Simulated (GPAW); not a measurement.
BiOBr (P4/nmm), treated twice.

The database entry behind the starting cell differs from later determinations by our own check (0.1 to 0.3 % short, probably kX units), so it need not match the best structure at ambient conditions.

```
Bi Br O
1.0
     3.91600    0.00000    0.00000
     0.00000    3.91600    0.00000
     0.00000    0.00000    8.07700
Bi Br O
2 2 2
Direct
  0.00000 0.50000 0.15400
  0.50000 0.00000 0.84600
  0.00000 0.50000 0.65300
  0.50000 0.00000 0.34700
  0.00000 0.00000 0.00000
  0.50000 0.50000 0.00000
```

The cell and positions come from the Crystallography Open Database and are kept as given unless a step says otherwise. Spin-orbit coupling is left out unless a run names it.

The first (GPAW, G0W0 on LDA, PAW, 4×4×2 mesh, 281 bands, screening to 100 eV, Godby-Needs plasmon pole) moved the gap on the mesh from 2.14 eV to 3.02 eV.

Question: What gap does the second give (GPAW, G0W0 with rALDA vertex on LDA, PAW, 4×4×2 mesh, 130 bands, screening to 60 eV, Godby-Needs plasmon pole)?

3.09 eV, that is +0.07 eV from the first. 

These stock PAW sets were not made for GW; the filled d or f shell of Br lies in the frozen core, which bears on start and correction.

In the G0W0 with rALDA vertex run levels were corrected at 3 k points alone, so a gap called «on the mesh» is the least over those, and an edge elsewhere would be missed.

Measured cost of this study's runs, whether or not they are used above (GPAW, LDA, BiBrO, 6 atoms, k-mesh 4×4×2, cutoff 600 eV), all on 8 MPI ranks of Intel Xeon Platinum 8259CL at 2.50GHz (Skylake/Cascade Lake), shared host:

| run | bands | screening cutoff | frequencies | wall time |
| --- | --- | --- | --- | --- |
| states at fixed density | 291 | – | – | 91 s |
| GW | 281 | 100 eV | plasmon pole | 27 min |
| GW | 130 | 60 eV | plasmon pole | 5.5 min |

Each time is that of one step. Some steps read the files of earlier runs, which need not all be listed here.

[Paths, hosts, dates, memory and timing lines, banners, echoed tables and standing remarks are left out of the program output.]

[Logs are printed without paths, hosts, clocks, repeated set-up lines and the standing remarks that a program may print on its own settings, such as how far it seeks lower states.]

[Runs of the session that timed out or met a known fault of the program may be left out.]

[Hosts, paths, dates, database ids (printed as entryN), source tags and the programs' standing remarks are cut or masked in the printed files.]
